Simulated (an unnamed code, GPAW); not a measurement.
# RbS3F (model structure): what the settings do to the optical spectrum

How far do the settings move the optical read-outs of RbS3F (model structure)? The cell was made here by substitution or stacking, whether or not such a phase is known. It was built so: All Cl replaced by F and O replaced by S in the R3m structure of RbClO3. The cell is first relaxed with the unnamed code.

Main program and level: GPAW 26.7.0; DFT, RPBE, plane-wave PAW (GPAW data sets), scalar-relativistic, RPA, optical limit.

**1. The structure**

It takes space group R3m (No. 160, trigonal). The conventional cell has a = 6.851 Å, b = 6.851 Å, c = 9.191 Å, α = 90.00°, β = 90.00°, γ = 120.00°. Nearest to Rb lie 9 S at 3.46 to 3.50 Å. Nearest to S lie 1 F at 1.66 Å. Nearest to F lie 3 S at 1.66 Å. All Cl replaced by F and O replaced by S in the R3m structure of RbClO3. Farther neighbours and most contacts between anions are not listed.

**2. Relaxation**

Spectra hang on bond lengths, so the cell is first brought to its minimum.

This step: DFT, RPBE, plane-wave PAW, default files, scalar-relativistic, relaxation (unnamed code).

Contents of input.yaml:

```yaml
crystal:
  lattice:
    - [3.42557846, 1.97775865, 3.06382718]
    - [-3.42557846, 1.97775865, 3.06382718]
    - [0.0, -3.95551729, 3.06382718]
  atoms:
    - { symbol: Rb, position: [0.0, 0.0, 0.0] }
    - { symbol: S, position: [0.1389, 0.5277, 0.5277] }
    - { symbol: S, position: [0.5277, 0.5277, 0.1389] }
    - { symbol: S, position: [0.5277, 0.1389, 0.5277] }
    - { symbol: F, position: [0.4668, 0.4668, 0.4668] }
kpoints:
  mp_grid: { grid: [5, 5, 5] }
scf:
  occupations: { method: fermi_dirac, width: 0.05 }
hamiltonian:
  xc: rpbe
output:
  forces: true
  stress: true
relax:
  f_tol: 0.02
  max_steps: 50
  cell: {}
```

Run with:

```bash
$ dft run input.yaml --threads 1 --pin off --max-ram 4096MiB --backend cpu --events-out ev --progress --plain --runs-dir out
```

Numbers of over 12 decimals in the logs are rounded to 6 here.

The program printed:

```text
Engine: dft, aarch64-unknown-linux-gnu
Pseudopotentials: kind: paw
Pseudopotential: Rb, paw, valence charge 9, recommended cutoff 420 eV (normal), Rb.paw
Pseudopotential: S, paw, valence charge 6, recommended cutoff 420 eV (normal), S.paw
Pseudopotential: F, paw, valence charge 7, recommended cutoff 420 eV (normal), F.paw
Functional definition: RPBE
  parameter kappa = 0.804
[...]
cell:  # Å, volume = 194.6997 Å³
    - [3.332265, 1.923884, 5.061689]
    - [-3.332265, 1.923884, 5.061689]
    - [0, -3.847769, 5.061689]
  atoms:
    - { symbol: Rb, position: [0.191034, 0.191034, 0.191034] }
    - { symbol: S, position: [-0.083792, 0.595898, 0.595898] }
    - { symbol: S, position: [0.595898, 0.595898, -0.083792] }
    - { symbol: S, position: [0.595898, -0.083792, 0.595898] }
    - { symbol: F, position: [0.362063, 0.362063, 0.362063] }
[key lines of the parts left out:]
SCF converged after 6 iterations
Free energy (F): -6801.837165 eV
Fermi energy:    1.363817 eV
P = ⅓ Tr σ = 0.0170 GPa (0.170 kbar)
```

Run time: 3.6 min. Hardware: 1 thread of Arm Neoverse V2, shared host; peak memory 0.39 GiB.

Step by step (22 of 45):

| step | energy less that of the first step (eV) | largest force component (eV/Å) | pressure (GPa) | volume (Å³) |
| --- | --- | --- | --- | --- |
| 1 | 0.0000 | 7.2015 | 17.05 | 124.54 |
| 3 | -3.1886 | 1.6294 | 2.97 | 137.10 |
| 5 | -4.0275 | 0.6904 | -0.68 | 124.41 |
| 7 | -5.7904 | 2.2283 | -1.68 | 112.28 |
| 9 | -7.6062 | 3.4140 | 13.92 | 104.86 |
| 11 | -8.6218 | 0.4586 | 1.95 | 123.05 |
| 14 | -8.8195 | 0.0660 | 0.19 | 144.73 |
| 16 | -8.8223 | 0.0223 | -0.04 | 147.44 |
| 18 | -8.8224 | 0.0016 | 0.00 | 147.46 |
| 20 | -8.8827 | 0.0638 | 0.38 | 153.49 |
| 22 | -8.9189 | 0.0564 | 0.04 | 163.43 |
| 24 | -8.9271 | 0.1708 | 0.11 | 160.85 |
| 26 | -8.9337 | 0.0059 | 0.02 | 161.51 |
| 28* | -9.0016 | 0.0123 | 0.42 | 161.85 |
| 30 | -9.0706 | 0.0097 | 0.24 | 170.13 |
| 32 | -9.0878 | 0.0215 | -0.21 | 180.50 |
| 35 | -9.0940 | 0.0035 | 0.01 | 176.77 |
| 37 | -9.1573 | 0.0152 | 0.17 | 181.12 |
| 39 | -9.1673 | 0.0028 | 0.01 | 188.47 |
| 41* | -9.1826 | 0.0027 | 0.08 | 189.17 |
| 43 | -9.1847 | 0.0730 | 0.08 | 194.45 |
| 45* | -9.1882 | 0.0016 | 0.02 | 194.70 |

Relaxation steps marked * repeat the geometry before them on a plane-wave basis chosen anew for their cell, so energy and pressure can jump there. Other such steps can lie between the rows shown. Relaxation step 24 was tried and not accepted.

The run keeps the 6 symmetry operations that it works with, so distortions that break them were not tested.

| cell as run | before | after | change |
| --- | --- | --- | --- |
| a (Å) | 5.003 | 6.358 | +27.1 % |
| b (Å) | 5.003 | 6.358 | +27.1 % |
| c (Å) | 5.003 | 6.358 | +27.1 % |
| α (°) | 86.42 | 63.21 | -26.9 % |
| β (°) | 86.42 | 63.21 | -26.9 % |
| γ (°) | 86.42 | 63.21 | -26.9 % |
| volume (Å³/atom) | 24.91 | 38.94 | +56.3 % |

The atoms that moved most (Å, as changes of fractional coordinates times the final cell):

| atom | dx | dy | dz | length |
| --- | --- | --- | --- | --- |
| Rb1 | 0.000 | 0.000 | 2.901 | 2.901 |
| F5 | 0.000 | 0.000 | -1.590 | 1.590 |
| S3 | 0.000 | 1.119 | -0.437 | 1.201 |
| S2 | -0.969 | -0.560 | -0.437 | 1.201 |
| S4 | 0.969 | -0.560 | -0.437 | 1.201 |

Final coordinates:

```xyz
5
Lattice="3.3323 1.9239 5.0617 -3.3323 1.9239 5.0617 0.0000 -3.8478 5.0617" Properties=species:S:1:pos:R:3 pbc="T T T"
Rb    0.0000    0.0000    2.9009
S    -2.2649   -1.3076    5.6084
S     0.0000    2.6153    5.6084
S     2.2649   -1.3076    5.6084
F     0.0000    0.0000    5.4979
```

The relaxation ends with a largest force component of 0.0016 eV/Å and a pressure of 0.02 GPa.

**3. Ground state**

First the ground state: is it a metal or has it a gap?

This step: DFT, RPBE, plane-wave PAW (GPAW data sets), scalar-relativistic, ground state (GPAW 26.7.0).

Contents of gs.py:

```python
from ase import Atoms
from ase.dft.bandgap import bandgap
from gpaw import GPAW, PW, FermiDirac

atoms = Atoms(['Rb', 'S', 'S', 'S', 'F'],
              cell=[[3.33226541, 1.92388434, 5.06168876],
                    [-3.33226541, 1.92388434, 5.06168876],
                    [0.00000000, -3.84776866, 5.06168877]],
              scaled_positions=[[0.19103395, 0.19103395, 0.19103395],
                                [0.91620768, 0.59589792, 0.59589792],
                                [0.59589792, 0.59589792, 0.91620768],
                                [0.59589792, 0.91620768, 0.59589792],
                                [0.36206254, 0.36206254, 0.36206254]],
              pbc=[True, True, True])
atoms.calc = GPAW(mode=PW(450), xc='RPBE', kpts={'size': (4, 4, 4), 'gamma': True},
                  occupations=FermiDirac(0.05), maxiter=150, txt='gs.txt')
print('energy (eV)', atoms.get_potential_energy())
print('Fermi level (eV)', atoms.calc.get_fermi_level())
print('valence electrons', atoms.calc.get_number_of_electrons())
print('gap (eV)', bandgap(atoms.calc, output=None)[0])
print('direct gap (eV)', bandgap(atoms.calc, direct=True, output=None)[0])
atoms.calc.write('gs.gpw')
```

Run with:

```bash
$ OMP_NUM_THREADS=1 python gs.py
```

The program printed:

```text
__  _  _
 | _ |_)|_||  |
 |__||  | ||/\| - 26.7.0

Versions:
  Python: 3.12.14
  ASE:    3.29.0
  Numpy:  2.5.5
  Scipy:  1.18.1
  Libxc:  7.0.0

Input parameters:
  mode=PW(ecut=450.000000),
  kpts=MonkhorstPack(size=(4, 4, 4), gamma=True),
  maxiter=150,
  occupations=Occupations(name='fermi-dirac', width=0.05, fixmagmom=False),
  xc=XC(name='RPBE')

Diagonalizing LCAO Hamiltonian
Converting LCAO to pw mode

[...]
|         19 |         3.279 |     0.000 |
|         20 |         3.414 |     0.000 |

Gap: 1.894 eV
Transition (v -> c):
  (s=0, k=2, n=16, [0.00, 0.00, 0.50]) -> (s=0, k=3, n=17, [0.25, -0.25, 0.00])
Direct/indirect transitions are different
Direct gap: 1.895 eV
Transition at: (s=0, k=2, n=16, [0.00, 0.00, 0.50])

--- standard output ---
energy (eV) -16.782369
Fermi level (eV) 0.728789
valence electrons 34.0
gap (eV) 1.894035
direct gap (eV) 1.895465
[key lines of the parts left out:]
Converged in 10 steps
Free energy:     -16.782369
dipole moment: (-0.000000, -0.000000, 15.117606)  # |e|*Ang
```

Numbers from this step:

* energy: -16.78 eV
* Fermi energy: 0.7288 eV
* gap on the k-mesh: 1.894 eV
* direct gap on the mesh: 1.895 eV
* electrons: 34

There is a gap, 1.89 eV on this mesh (points off the mesh can give less), so no carriers' term is needed.

**4. Bands for the response**

At the fixed density, many empty bands are solved on the mesh of the response, since the spectrum sums over them.

This step: DFT, RPBE, plane-wave PAW (GPAW data sets), scalar-relativistic, bands at fixed density (GPAW 26.7.0).

Contents of nscf.py:

```python
from ase.dft.bandgap import bandgap
from gpaw import GPAW, FermiDirac

calc = GPAW('gs.gpw').fixed_density(kpts={'size': (6, 6, 6), 'gamma': True}, nbands=85, convergence={'bands': 79},
                                    occupations=FermiDirac(0.001), txt='nscf.txt')
print('gap (eV)', bandgap(calc, output=None)[0])
print('direct gap (eV)', bandgap(calc, direct=True, output=None)[0])
print('top band over the Fermi level (eV)', min(calc.get_eigenvalues(kpt=k)[78] for k in range(len(calc.get_ibz_k_points()))) - calc.get_fermi_level())
calc.write('full.gpw', mode='all')
```

Run with:

```bash
$ OMP_NUM_THREADS=1 python nscf.py
```

The program printed:

```text
Diagonalizing LCAO Hamiltonian
Converting LCAO to pw mode
convergence criteria:
- Maximum integral of absolute [eigenst]ate change: 4e-08 eV^2 / valence electron
maximum number of iterations: 150

SCF iterations
|iter     |      energy | eigst |  dens |
|iter:   1||             | +3.68 |       |
|iter:   2||             | +2.44 |       |
|iter:   3||             | +1.48 |       |
[...]
|iter:  16||             | -6.85 |       |
|iter:  17||             | -7.17 |       |
|iter:  18||             | -7.51c|       |
SCF steps: 18
  __  _  _
 | _ |_)|_||  |
 |__||  | ||/\| - 26.7.0

Versions:
  Python: 3.12.14
  ASE:    3.29.0
  Numpy:  2.5.5
  Scipy:  1.18.1
  Libxc:  7.0.0

Input parameters:
  mode=PW(ecut=450.000000),
  convergence={'bands': 79},
  gpts=array([32, 32, 32]),
  kpts=MonkhorstPack(size=(6, 6, 6), gamma=True),
  maxiter=150,
  nbands=85,
  occupations=Occupations(name='fermi-dirac', width=0.001, fixmagmom=False),
  parallel={},
  xc=XC(name='RPBE')

--- standard output ---
gap (eV) 1.875577
direct gap (eV) 1.882726
top band over the Fermi level (eV) 23.777430
```

Read-outs, printed or worked out from the files:

```
gap on the k-mesh      : 1.876 eV
direct gap on the mesh : 1.883 eV
```

**5. Dielectric function, RPA**

Transitions between filled and empty bands, summed over the zone, give the optical response, so mesh, band count and broadening shape it.

The induced potential is part of this response.

This step: DFT, RPBE, plane-wave PAW (GPAW data sets), scalar-relativistic, RPA, optical limit (GPAW 26.7.0).

Contents of df.py:

```python
from gpaw.response.df import DielectricFunction

df = DielectricFunction('full.gpw', frequencies={'type': 'nonlinear', 'domega0': 0.03, 'omega2': 8},
                        ecut=50,
                        eta=0.2,
                        nbands=79,
                        txt='df.txt')
for direction in ['x', 'z']:
    df.get_dielectric_function(xc='RPA', direction=direction, filename=f'df_{direction}.csv')
```

Run with:

```bash
$ OMP_NUM_THREADS=1 python df.py
```

The program printed:

```text
Using integrator: PointIntegrator
NonLinearFrequencyDescriptor(from 0.000 to 52.232 eV, 471 points)
Nonperiodic BCs:  [False False False]
Using integrator: PointIntegrator
NonLinearFrequencyDescriptor(from 0.000 to 52.232 eV, 471 points)
Nonperiodic BCs:  [False False False]

Calculating chi0 body with:
    Ground state adapter containing:
    Number of spins: 1
    Number of kpoints: 216
    Number of irreducible kpoints: 68
    Number of completely occupied states: 17
    Number of partially occupied states: 17

    Linear response parametrization:
    q_c: [0.0, 0.0, 0.0]
[...]
Calculating chi0 optical extensions with:
    Ground state adapter containing:
    Number of spins: 1
    Number of kpoints: 216
    Number of irreducible kpoints: 68
    Number of completely occupied states: 17
    Number of partially occupied states: 17

    Linear response parametrization:
    Number of frequency points: 471
    Planewave cutoff: 50.0
    Number of bands: 79
    Number of planewaves: 161
    Broadening (eta): 0.2
Integrating chi0 head and wings.

Symmetries of q_c:
    Direct symmetries (Uq -> q): 2
    Indirect symmetries (TUq -> q): 2
In total 4 allowed symmetries.

68 groups of equivalent kpoints. 68.518519% reduction.

Integral kind: spectral function wings
```

Numbers from this step:

* electronic dielectric constant ε∞, mean over x, y and z (by symmetry where fewer were run): 2.377
* main peak of Im epsilon, first axis: 4.364 eV

Values under the direct gap are tails of Lorentzian lines. Table of Im ε by photon energy; read off at these points:

| photon energy (eV) | E ∥ x | E ∥ z |
| --- | --- | --- |
| 0.00 | 0 | 0 |
| 0.50 | 0.0114 | 0.00266 |
| 1.00 | 0.0250 | 0.00582 |
| 1.50 | 0.0452 | 0.0108 |
| 2.00 | 0.0920 | 0.0257 |
| 2.50 | 0.160 | 0.0521 |
| 3.00 | 0.551 | 0.126 |
| 3.50 | 1.07 | 0.128 |
| 4.00 | 2.68 | 0.219 |
| 4.38 | 3.05 | 0.303 |
| 4.50 | 2.98 | 0.285 |
| 5.00 | 1.84 | 0.229 |
| 5.50 | 0.727 | 0.261 |
| 6.00 | 0.690 | 0.493 |
| 6.50 | 0.931 | 0.515 |
| 7.00 | 0.920 | 0.721 |
| 7.50 | 0.963 | 0.975 |
| 8.00 | 1.16 | 0.864 |
| 8.50 | 0.934 | 0.895 |
| 8.77 | 1.01 | 0.999 |
| 9.00 | 1.26 | 0.901 |
| 9.50 | 1.28 | 0.610 |
| 10.00 | 1.53 | 0.661 |
| 10.31 | 1.58 | 0.570 |
| 10.50 | 1.53 | 0.519 |
| 11.00 | 1.55 | 0.544 |
| 11.50 | 1.17 | 0.669 |
| 12.00 | 0.922 | 0.665 |
| 12.50 | 0.927 | 0.686 |
| 13.00 | 1.15 | 0.784 |
| 13.50 | 1.11 | 0.746 |
| 14.00 | 1.21 | 0.687 |
| 14.22 | 1.23 | 0.708 |
| 14.50 | 1.19 | 0.772 |
| 15.00 | 0.910 | 0.833 |
| 15.50 | 0.788 | 0.870 |
| 15.63 | 0.781 | 0.877 |
| 16.00 | 0.783 | 0.797 |
| 16.50 | 0.616 | 0.726 |
| 17.00 | 0.564 | 0.746 |
| 17.50 | 0.570 | 0.806 |
| 18.00 | 0.540 | 0.805 |
| 18.50 | 0.528 | 0.852 |
| 19.00 | 0.458 | 0.742 |
| 19.50 | 0.373 | 0.712 |

The most distinct maxima of the Im ε (E ∥ x) lie at 4.38 and 10.31 eV, the highest at 4.38 eV. 

**6. Local-field cutoff, 15 eV**

Local fields come from the short-wavelength part of the response; the cutoff sets how many plane waves describe it.

Contents of df.py:

```python
from gpaw.response.df import DielectricFunction

df = DielectricFunction('full.gpw', frequencies={'type': 'nonlinear', 'domega0': 0.03, 'omega2': 8},
                        ecut=15,
                        eta=0.2,
                        nbands=79,
                        txt='df.txt')
for direction in ['z']:
    df.get_dielectric_function(xc='RPA', direction=direction, filename=f'df_{direction}.csv')
```

Run with:

```bash
$ OMP_NUM_THREADS=1 python df.py
```

The program printed:

```text
Using integrator: PointIntegrator
NonLinearFrequencyDescriptor(from 0.000 to 52.232 eV, 471 points)
Nonperiodic BCs:  [False False False]
Using integrator: PointIntegrator
NonLinearFrequencyDescriptor(from 0.000 to 52.232 eV, 471 points)
Nonperiodic BCs:  [False False False]

Calculating chi0 body with:
    Ground state adapter containing:
    Number of spins: 1
    Number of kpoints: 216
    Number of irreducible kpoints: 68
    Number of completely occupied states: 17
    Number of partially occupied states: 17

    Linear response parametrization:
    q_c: [0.0, 0.0, 0.0]
[...]
Calculating chi0 optical extensions with:
    Ground state adapter containing:
    Number of spins: 1
    Number of kpoints: 216
    Number of irreducible kpoints: 68
    Number of completely occupied states: 17
    Number of partially occupied states: 17

    Linear response parametrization:
    Number of frequency points: 471
    Planewave cutoff: 15.0
    Number of bands: 79
    Number of planewaves: 27
    Broadening (eta): 0.2
Integrating chi0 head and wings.

Symmetries of q_c:
    Direct symmetries (Uq -> q): 2
    Indirect symmetries (TUq -> q): 2
In total 4 allowed symmetries.

68 groups of equivalent kpoints. 68.518519% reduction.

Integral kind: spectral function wings
```

Numbers from this step:

* main peak of Im epsilon, E along z: 18.12 eV
* electronic dielectric constant ε∞ along z: 1.852

The local-field cutoff is low, so local fields may not be converged.

The runs together. Im ε against photon energy; read off at these points:

| photon energy (eV) | base run | local-field cutoff, 15 eV |
| --- | --- | --- |
| 0.00 | 0 | 0 |
| 0.50 | 0.00266 | 0.00296 |
| 1.00 | 0.00582 | 0.00656 |
| 1.50 | 0.0108 | 0.0124 |
| 2.00 | 0.0257 | 0.0299 |
| 2.50 | 0.0521 | 0.0727 |
| 3.00 | 0.126 | 0.172 |
| 3.50 | 0.128 | 0.177 |
| 4.00 | 0.219 | 0.163 |
| 4.50 | 0.285 | 0.265 |
| 5.00 | 0.229 | 0.234 |
| 5.50 | 0.261 | 0.272 |
| 6.00 | 0.493 | 0.493 |
| 6.50 | 0.515 | 0.522 |
| 7.00 | 0.721 | 0.746 |
| 7.50 | 0.975 | 1.01 |
| 8.00 | 0.864 | 0.849 |
| 8.50 | 0.895 | 0.881 |
| 8.77 | 0.999 | 0.941 |
| 9.00 | 0.901 | 0.831 |
| 9.50 | 0.610 | 0.594 |
| 10.00 | 0.661 | 0.636 |
| 10.50 | 0.519 | 0.521 |
| 11.00 | 0.544 | 0.579 |
| 11.50 | 0.669 | 0.718 |
| 12.00 | 0.665 | 0.709 |
| 12.50 | 0.686 | 0.706 |
| 12.92 | 0.792 | 0.795 |
| 13.00 | 0.784 | 0.778 |
| 13.50 | 0.746 | 0.757 |
| 14.00 | 0.687 | 0.739 |
| 14.50 | 0.772 | 0.840 |
| 15.00 | 0.833 | 0.942 |
| 15.50 | 0.870 | 0.970 |
| 15.63 | 0.877 | 0.977 |
| 16.00 | 0.797 | 0.888 |
| 16.50 | 0.726 | 0.861 |
| 17.00 | 0.746 | 0.922 |
| 17.50 | 0.806 | 1.02 |
| 18.00 | 0.805 | 1.05 |
| 18.16 | 0.841 | 1.05 |
| 18.39 | 0.870 | 0.992 |
| 18.50 | 0.852 | 0.952 |
| 19.00 | 0.742 | 0.829 |
| 19.50 | 0.712 | 0.841 |

ε∞ along z goes from 1.82 to 1.85 and the main peak along z, at 8.77 eV before, now lies at 18.1 eV (another peak of like height takes the lead).

**7. One more variant**

In this try the input is made faulty on purpose, to show what that does.

Contents of df.py:

```python
from gpaw.response.df import DielectricFunction

df = DielectricFunction('full.gpw', frequencies={'type': 'nonlinear', 'domega0': 0.03, 'omega2': 8},
                        ecut=50,
                        eta=0.2,
                        nbands=79,
                        txt='df.txt')
for direction in ['w']:
    df.get_dielectric_function(xc='RPA', direction=direction, filename=f'df_{direction}.csv')
```

Run with:

```bash
$ OMP_NUM_THREADS=1 python df.py
```

The program printed:

```text
Using integrator: PointIntegrator
NonLinearFrequencyDescriptor(from 0.000 to 52.232 eV, 471 points)
Nonperiodic BCs:  [False False False]
Using integrator: PointIntegrator
NonLinearFrequencyDescriptor(from 0.000 to 52.232 eV, 471 points)
Nonperiodic BCs:  [False False False]

Calculating chi0 body with:
    Ground state adapter containing:
    Number of spins: 1
    Number of kpoints: 216
    Number of irreducible kpoints: 68
    Number of completely occupied states: 17
    Number of partially occupied states: 17

    Linear response parametrization:
    q_c: [0.0, 0.0, 0.0]
    Number of frequency points: 471
    Planewave cutoff: 50.0
    Number of bands: 79
    Number of planewaves: 161
    Broadening (eta): 0.2

Integrating chi0 body.

Symmetries of q_c:
    Direct symmetries (Uq -> q): 2
    Indirect symmetries (TUq -> q): 2
In total 4 allowed symmetries.

68 groups of equivalent kpoints. 68.518519% reduction.

Integral kind: spectral function

Calculating chi0 optical extensions with:
    Ground state adapter containing:
    Number of spins: 1
    Number of kpoints: 216
    Number of irreducible kpoints: 68
    Number of completely occupied states: 17
    Number of partially occupied states: 17

    Linear response parametrization:
    Number of frequency points: 471
    Planewave cutoff: 50.0
    Number of bands: 79
    Number of planewaves: 161
    Broadening (eta): 0.2
Integrating chi0 head and wings.

Symmetries of q_c:
    Direct symmetries (Uq -> q): 2
    Indirect symmetries (TUq -> q): 2
In total 4 allowed symmetries.

68 groups of equivalent kpoints. 68.518519% reduction.

Integral kind: spectral function wings

--- standard output ---
[traceback left out]
KeyError: 'w'
```

The run ended with an error.

The fault put into the input: a direction that is no axis.

The cure is to go back to the base run's input.

(Part 1 of 2 ends here.)

[Machine, clock and banner lines and Python warnings are left out of the logs.]

[Logs are printed without paths, hosts, clocks, repeated set-up lines and the standing remarks that a program may print on its own settings, such as how far it seeks lower states.]

[Hosts, paths, dates, database ids (printed as entryN), source tags and the programs' standing remarks are cut or masked in the printed files.]
